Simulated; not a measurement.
## Cost against accuracy in the optics of SiC (Moissanite 3C)

Aim: to see which settings the spectrum of SiC (Moissanite 3C) depends on, and what each costs.

Method: DFT, PBE, plane-wave PAW, default files, scalar-relativistic, independent-particle optical response without local fields.

Experimental background.

For SiC, 3C (beta, cubic zinc blende) (literature average; scatter up to 0.2), “Infrared properties of SiC particles” (1999, arxiv:astro-ph/9903031) quotes earlier work: ε∞ (high-frequency dielectric constant) 6.49 [average of published experimental values; polytype label garbled in the row, 3C inferred …].

Report form: the programs' logs are mostly left out.

## Step 1: Set-up

It takes space group F-43m (No. 216, cubic). Conventional cell: a = 4.358 Å, b = 4.358 Å, c = 4.358 Å, α = 90.00°, β = 90.00°, γ = 90.00°. Nearest to Si lie 4 C at 1.89 Å. Nearest to C lie 4 Si at 1.89 Å. Farther neighbours are not listed.

## Step 2: Spectrum

The spectrum is a sum over vertical transitions between filled and empty bands at the fixed density, so many empty bands are needed.

File input.yaml:

```yaml
crystal:
  lattice:
    - [0.0, 2.179, 2.179]
    - [2.179, 0.0, 2.179]
    - [2.179, 2.179, 0.0]
  atoms:
    - { symbol: Si, position: [0.0, 0.0, 0.0] }
    - { symbol: C, position: [0.75, 0.75, 0.75] }
kpoints:
  mp_grid: { grid: [9, 9, 9] }
scf:
  occupations: { method: fixed }
hamiltonian:
  xc: pbe
  pseudopotentials: { kind: paw }
output:
  optics:
    e_range: [0, 20]
    de: 0.05
    sigma: 0.1
    nscf_kmesh: { grid: [12, 12, 12] }
    bands: { spectra_wanted_up_to: 20 }
```

The run is started by

```bash
dft run input.yaml --threads 4 --pin off --max-ram 8192MiB --backend cpu --events-out ev --progress --plain --runs-dir out
```

It took 2.9 s on 4 threads of Arm Neoverse V2, shared host; peak memory 0.46 GiB; 10 s of CPU time.

Read-outs, printed or worked out from the files:

```
electronic dielectric constant ε∞, mean over x, y and z (by symmetry where fewer were run) : 7.195
absorption onset, first axis (α over 10⁴ cm⁻¹, or the direct gap if that lies higher)      : 4.545 eV
main peak of Im epsilon, first axis                                                        : 6.871 eV
least direct gap on the mesh                                                               : 4.545 eV
bands summed                                                                               : 16
spectra valid up to                                                                        : 28.59 eV
program's estimate of the k-sum error in Im epsilon                                        : 0.09 %
electrons in the f-sum                                                                     : 6.794
```

The Im ε, any direction has structure finer than the step of the table below, so its rows give means over 0.5 eV, whole bins alone (the curve runs from 0 to 20 eV). Peaks (eV: height): 6.85: 27.4, 8.15: 16.9.

Table of Im ε, any direction by photon energy; means over each step:

photon energy (eV), Im ε, any direction and a bar:
```
      4.0        0.0 
      4.5        0.6 #
      5.0        3.2 ####
      5.5        6.2 ########
      6.0       10.6 ##############
      6.5       19.2 #########################
      7.0       23.1 ##############################
      7.5        9.6 ############
      8.0       12.7 ################
      8.5       14.3 ###################
      9.0        9.9 #############
      9.5        7.7 ##########
     10.0        5.9 ########
     10.5        4.5 ######
     11.0        3.6 #####
     11.5        2.8 ####
     12.0        2.8 ####
     12.5        2.3 ###
     13.0        1.9 ##
     13.5        1.6 ##
     14.0        1.4 ##
     14.5        1.3 ##
     15.0        1.2 ##
     15.5        1.0 #
     16.0        0.8 #
     16.5        0.6 #
     17.0        0.5 #
     17.5        0.5 #
     18.0        0.4 #
     18.5        0.4 #
     19.0        0.3 
     19.5        0.3
```

## Step 3: Static response with local fields, r2SCAN

A static field by perturbation theory: the induced potential is included, and the Born charges come with it.

This step: DFT, r2SCAN, plane-wave PAW, default files, scalar-relativistic, static field response by perturbation theory with local fields.

input.yaml, the sections that differ from step 2:

```yaml
hamiltonian:
  xc: r2scan
  pseudopotentials: { kind: paw }
dielectric: {}
# crystal, kpoints, scf: as in step 2
# output: removed
```

Elapsed: 10 s, on 4 threads; peak memory 0.54 GiB; 37 s of CPU time.

Read-outs, printed or worked out from the files:

- electronic dielectric constant ε∞, mean over x, y and z (by symmetry where fewer were run): 6.524

ε∞ with local fields:

```
6.52 0.00 0.00
0.00 6.52 0.00
0.00 0.00 6.52
```

Diagonal elements. Born, by row:

```tsv
atom	Z*xx (e)	Z*yy (e)	Z*zz (e)
Si1	2.719	2.719	2.719
C2	-2.719	-2.719	-2.719
```

The ε∞ with local fields is isotropic, 6.52.

## Step 4: Norm-conserving files

Norm-conserving potentials need a higher cutoff and treat the core region otherwise than PAW, so they check the potentials.

This step: DFT, PBE, plane waves, norm-conserving files, scalar-relativistic, independent-particle optical response without local fields.

input.yaml, the sections that differ from step 3:

```yaml
hamiltonian:
  xc: pbe
  pseudopotentials: { kind: nc }
output:
  optics:
    e_range: [0, 20]
    de: 0.05
    sigma: 0.1
    nscf_kmesh: { grid: [12, 12, 12] }
    bands: { spectra_wanted_up_to: 20 }
# crystal, kpoints, scf: as in step 3
# dielectric: removed
```

Elapsed: 4.5 s, on 4 threads; peak memory 0.48 GiB; 17 s of CPU time.

This step gave:

```
electronic dielectric constant ε∞, mean over x, y and z (by symmetry where fewer were run) : 7.190
absorption onset, first axis (α over 10⁴ cm⁻¹, or the direct gap if that lies higher)      : 4.542 eV
main peak of Im epsilon, first axis                                                        : 6.862 eV
least direct gap on the mesh                                                               : 4.542 eV
program's estimate of the k-sum error in Im epsilon                                        : 0.1 %
electrons in the f-sum                                                                     : 6.746
```

The Im ε has structure finer than the step of the table below, so its rows give means over 0.5 eV, whole bins alone (the curve runs from 0 to 20 eV). Peaks (eV: height): base run 6.85: 27.4, 8.15: 16.9; norm-conserving files 6.85: 27.4, 8.15: 16.9.

The runs together. Table of Im ε by photon energy; means over each step:

```tsv
photon energy (eV)	base run	norm-conserving files
4.0	0	0
4.5	0.565	0.581
5.0	3.15	3.18
5.5	6.17	6.22
6.0	10.6	10.7
6.5	19.2	19.5
7.0	23.1	22.9
7.5	9.60	9.57
8.0	12.7	12.8
8.5	14.3	14.2
9.0	9.90	9.83
9.5	7.68	7.62
10.0	5.88	5.84
10.5	4.47	4.43
11.0	3.58	3.55
11.5	2.84	2.81
12.0	2.79	2.78
12.5	2.28	2.26
13.0	1.92	1.91
13.5	1.57	1.56
14.0	1.43	1.42
14.5	1.31	1.30
15.0	1.17	1.16
15.5	1.01	1.00
16.0	0.782	0.778
16.5	0.613	0.611
17.0	0.526	0.523
17.5	0.479	0.478
18.0	0.440	0.439
18.5	0.411	0.411
19.0	0.331	0.331
19.5	0.266	0.267
```

ε∞ stays at 7.19, the least direct gap hardly moves (4.545 to 4.542 eV), the onset hardly moves (4.545 to 4.542 eV) and the main peak hardly moves (6.871 to 6.862 eV), at 1.6 times the base run's time.

## Step 5: What came out

```json
{"electronic dielectric constant ε∞, mean over x, y and z (by symmetry where fewer were run) (independent particles)": "7.19", "absorption onset, first axis (α over 10⁴ cm⁻¹, or the direct gap if that lies higher)": "4.55 eV", "main peak of Im epsilon, first axis": "6.87 eV", "electronic dielectric constant ε∞, mean over x, y and z (by symmetry where fewer were run) (static response with local fields, r2SCAN)": "6.52"}
```

**Reading.** ε∞ changes by under 1 % in “norm-conserving files”. Lines 0.1 eV wide carry a tail of absorption under the direct gap, past the threshold already at 4.48 eV. In the base spectrum excitons and phonon-assisted transitions are missing, and so are local fields; PBE gaps are as a rule too small, which pulls the onset down and ε∞ up. In the base run ε includes the program's bounded estimate of what the bands above those summed add.

Calculation against experiment:

| quantity | measured | PBE, no local fields | r2SCAN, local fields |
| --- | --- | --- | --- |
| ε∞ (mean of the tensor) | 6.49 | 7.19 (+10.9 %) | 6.52 (+0.5 %) |

Measured values from arxiv:astro-ph/9903031 (1999).

How well it matches: The ε∞ is off by +10.9 % at PBE, no local fields: fair agreement. Of the levels listed, nearest comes r2SCAN, local fields (+0.5 %). The grades are ours: good and fair within 7 and 18 % for the ε∞. No cell relaxation is part of this session.

[Logs are printed without paths, hosts, clocks, repeated set-up lines and the standing remarks that a program may print on its own settings, such as how far it seeks lower states.]

[Hosts, paths, dates, database ids (printed as entryN), source tags and the programs' standing remarks are cut or masked in the printed files.]
